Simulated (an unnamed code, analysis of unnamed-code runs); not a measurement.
# Na-H pair in ZnO: local vibrational mode against experiment, part 2 of 2

Aim: the local vibrational mode of the Na-H pair in ZnO, to be set beside the measurement. Set-up: HSE06, 32-site cell, PBE lattice, 420 eV, k: the zone centre alone. The model is a cell of 32 host atoms with Na put on another atom's site and H put in between. The frequencies come from force constants among the defect atom and its neighbours, with the masses of the isotopes named. Exact exchange opens the gap, stiffens bonds and lessens the self-interaction error, at many times the cost.

unnamed code; HSE06, 32-site cell, PBE lattice, 420 eV, k: the zone centre alone.

So far: Starting point; Relaxation, charge 0.

In doubt: the hybrid run may have settled on a false gap or state (step 2), so the values of those runs are not to be relied on.

## (2) Relaxation, charge 0 (continued)

Level of this step: plane-wave PAW DFT, HSE06; relaxation of all atoms of a defect supercell (unnamed code).

Relaxation path:

```csv
step,energy less that of the first step (eV),largest force component (eV/Å)
1,0.0000,3.3182
2,-1.4109,2.3612
3,-2.0573,0.3191
4,-2.0935,0.0838
5,-2.0970,0.0331
6,-2.0975,0.0489
7,-2.0976,0.0200
8,-2.0979,0.0072
9,-2.0996,0.1928
10,-2.1017,0.0267
11,-2.1017,0.0267
12,-2.0860,0.9839
13,-2.1040,0.0195
14,-2.1041,0.0245
15,-2.1042,0.0035
16,-2.1042,0.0035
```

Relaxation step 12 was tried and not accepted.

The atoms that moved most (Å, from the sites as typed, ahead of the random displacement, the mean shift of all atoms taken out):

```csv
atom,dx,dy,dz,length
H33,0.000,-0.360,0.368,0.515
O15,0.000,-0.056,0.452,0.455
Zn5,0.000,-0.296,-0.080,0.306
Zn10,0.000,0.096,0.128,0.160
O8,0.000,0.084,-0.110,0.138
O12,-0.090,0.052,-0.079,0.131
O28,0.090,0.052,-0.079,0.131
Zn13,-0.102,0.041,0.046,0.119
```

The relaxed structure:

```xyz
33
Lattice="6.5590 0.0000 0.0000 -3.2795 5.6803 0.0000 0.0000 0.0000 10.5865" Properties=species:S:1:pos:R:3 pbc="T T T"
Zn    0.0009    1.9032    2.6807
Zn    1.6386    1.0192   -0.0050
O     1.6430    0.9875    1.9404
O     0.0009    1.7851    4.6010
Zn    0.0009    1.5976    7.8561
Zn    1.6291    0.9271    5.1744
O     1.6763    0.8998    7.2237
O     0.0009    1.9774    9.8327
Zn   -1.6632    4.7714    2.6555
Zn    0.0009    3.8823    0.1238
O     0.0009    3.8124    2.0303
O    -1.7293    4.7854    4.5696
Zn   -1.7412    4.7742    7.9818
Na    0.0009    3.7905    5.3412
O     0.0009    3.7307    7.7473
O    -1.6457    4.7824    9.9528
Zn    3.2804    1.9165    2.6363
Zn    4.9223    1.0192   -0.0050
O     4.9178    0.9875    1.9404
O     3.2804    1.9044    4.6160
Zn    3.2804    1.8964    7.8988
Zn    4.9317    0.9271    5.1744
O     4.8845    0.8998    7.2237
O     3.2804    1.9302    9.8695
Zn    1.6649    4.7714    2.6555
Zn    3.2804    3.8060    0.0163
O     3.2804    3.7930    1.9548
O     1.7310    4.7854    4.5696
Zn    1.7429    4.7742    7.9818
Zn    3.2804    3.8284    5.1973
O     3.2804    3.7950    7.2545
O     1.6475    4.7824    9.9528
H     0.0009    3.4273    8.6705
```

Neighbours of the ideal centre at the end:

```csv
atom,distance (Å)
O15,0.949
Na14,1.459
H33,1.905
Zn13,2.325
Zn29,2.326
Zn5,2.431
O4,2.974
O12,2.994
O28,2.995
```

Neighbours of the added atoms: H33: O15 0.97, O8 1.86, Zn5 2.00 Å.

Read from the output:

| Property | Result |
| --- | --- |
| free energy | -60365.1126 eV |

The relaxation ends 64 meV an atom lower than the displaced start, with a largest force component of 0.0035 eV/Å.

## (3) Local vibrational modes

A local mode lives on the defect and the atoms next to it, so only the sites listed in the input are displaced, which costs far fewer SCF runs than the whole cell would.

This step: plane-wave PAW DFT, HSE06; finite-displacement force constants among the atoms nearest to a defect, the others at rest.

Input file modes/input.yaml:

```yaml
crystal:
  lattice:
    - [6.55903995, 0.0, 0.0]
    - [-3.27951997, 5.68029522, 0.0]
    - [0.0, 0.0, 10.58650209]
  atoms:
    - { symbol: Zn, position: [0.16766238, 0.335051929, 0.253220148] }
    - { symbol: Zn, position: [0.339526134, 0.179420669, -0.0004688] }
[... 1 atom line left out ...]
    - { symbol: O, position: [0.157272664, 0.314269009, 0.434610915] }
    - { symbol: Zn, position: [0.140761323, 0.281244704, 0.742082213] }
[... 1 atom line left out ...]
    - { symbol: O, position: [0.334780775, 0.158407493, 0.68234705] }
[... 4 atom lines left out ...]
    - { symbol: O, position: [0.157582142, 0.842462545, 0.431645271] }
    - { symbol: Zn, position: [0.154784331, 0.840489463, 0.753958393] }
    - { symbol: Na, position: [0.333785917, 0.667308528, 0.504531829] }
    - { symbol: O, position: [0.328521437, 0.656771035, 0.731813059] }
[... 7 atom lines left out ...]
    - { symbol: O, position: [0.823904633, 0.15840963, 0.682348813] }
[... 4 atom lines left out ...]
    - { symbol: O, position: [0.685144915, 0.842459551, 0.43164803] }
    - { symbol: Zn, position: [0.685974404, 0.840489307, 0.753958865] }
[... 1 atom line left out ...]
    - { symbol: O, position: [0.834183494, 0.668096865, 0.685261039] }
[... 1 atom line left out ...]
    - { symbol: H, position: [0.301815453, 0.603362595, 0.819016043] }
basis:
  ecutwfc: 420
  xc_grid: 2
hamiltonian:
  xc: hse06
kpoints:
  mp_grid: { grid: [1, 1, 1] }
scf:
  occupations: { method: fermi_dirac, width: 0.01 }
  max_iter: 120
output: {}
checkpoint:
  read: "../relax.run"
phonons:
  supercell: [1, 1, 1]
  displaced_sites: [14, 32]
```

Command:

```bash
dft run input.yaml --threads 4 --pin off --max-ram 7536MiB --backend cpu --events-out ev --progress --plain --runs-dir out
```

Numbers of over 12 decimals in the logs are rounded to 6 here.

Output:

```text
[...]
Warning: the atoms were moved onto the symmetric positions of the space group found under crystal.symmetry.tolerance 1.0e-5 (fractional; [...]
Warning: basis.xc_grid 2: finite-displacement phonons take 3 at the least, and a number is run as typed, so the frequencies can be off [figures from the program's tests cut]. [...]
Warning: checkpoint.read: the run can stay near the saved state's solution: 23 site(s) moved relative to the saved geometry (max |Δs| = 4.075e-6 fractional); [...]
[...]
Crystal: 33 atoms, lattice volume = 394.424 Å³
Basis set: ecut = 420 eV, 7607 PW (Γ), exchange–correlation on 90×90×144 points (8 copies of the dense FFT grid, shifted against one another)
Bands: 176, of which v1, the nominal top of the filled ones, is band 143 counted from 1 (142 counted from 0)
Symmetry: 2 space group operations
k-points: 1
[...]
max |Σ_I F_I| component: 2.45e-4 eV/Å
--- Band table (eV) ---
[...]
--- Phonons: 8 displaced members + reference (amplitude 0.00125 Å, Σ member SCF iterations 118) ---
  symmetry images taken by strict's conditions (phonons.symmetry_images: auto; settled by no image being taken that strict refuses)
  force constants formed among 2 of 33 sites (O 14, H 32); the other 31 at rest. The modes move the named sites alone.
  the frequencies, the zero-point energy and the sums are of the block with the acoustic sum rule laid on its rows. Row sums over every site: 2.3e-2 eV/Å² at the most
  transpose residual: 9.5e-5 eV/Å²
  largest component of a force at the reference: 3.5e-3 eV/Å on a named site, 1.6e-3 eV/Å on a site at rest
  frequencies among the named sites at Γ of the cell (cm⁻¹): 298.37 348.24 376.42 824.02 1003.48 3553.58
  unstable modes among the named sites: 0
  frequencies as built, with no sum rule (cm⁻¹): 298.97 348.22 376.41 824.01 1003.57 3553.57
  zero-point energy: 0.397005 eV/cell   skipped modes (ω ≤ 0): 0
  not written: the harmonic force-constant file, the file of eigenvectors (these modes' are written with the force constants), the density of states and the dispersion, which are of every site
[key lines of the parts left out:]
Free energy (F): -60365.112645 eV
Fermi energy:    6.918770 eV
```

The job ended after 9.7 min (4 threads of Arm Neoverse V1, shared host; peak memory 1.1 GiB; 36 min of CPU time).

The column dr2 measures how far the density is from self-consistency, as an energy; F and HF (Harris–Foulkes) agree once it is small.

Read from the output:

- free energy: -60365.1126 eV

The modes with the largest weight on the probed atoms (the light atom of a pair), for the masses of each isotope. Modes of the displaced atoms (local only where they lie over the host's phonons):

```csv
isotopes,mode (cm⁻¹),share of the defect atoms
H,3554,0.941
H,1004,0.989
H,824.1,0.956
D,2587,0.888
D,714.2,0.974
D,599.5,0.86
```

## (4) Outcome

```yaml
distance_from_the_defect_atom_to_its_nearest_neighbour: 0.972 Å
o_h_stretch_1h: 3554 cm⁻¹
time_of_the_whole_chain: 17 min on 4 threads
```

What this shows: O-H stretch, 1H: computed 3554 cm⁻¹, measured 3304 cm⁻¹; 250 cm⁻¹ (8 %) above the measurement. The computed value is harmonic, while the measured line is the anharmonic fundamental, which for X–H stretches usually lies a few per cent lower. Only the named neighbours move, so modes near the host's band are approximate. Limits: the zone centre alone is a coarse sampling for this cell; the periodic copies of the defect are only 6.6 Å apart.

[Logs are printed without paths, hosts, clocks, repeated set-up lines and the standing remarks that a program may print on its own settings, such as how far it seeks lower states.]

[Hosts, paths, dates, database ids (printed as entryN), source tags and the programs' standing remarks are cut or masked in the printed files.]

[For some hosts the program warned that the k-mesh of the response run may be too coarse for force constants and the static dielectric constant; such warnings are not shown here.]
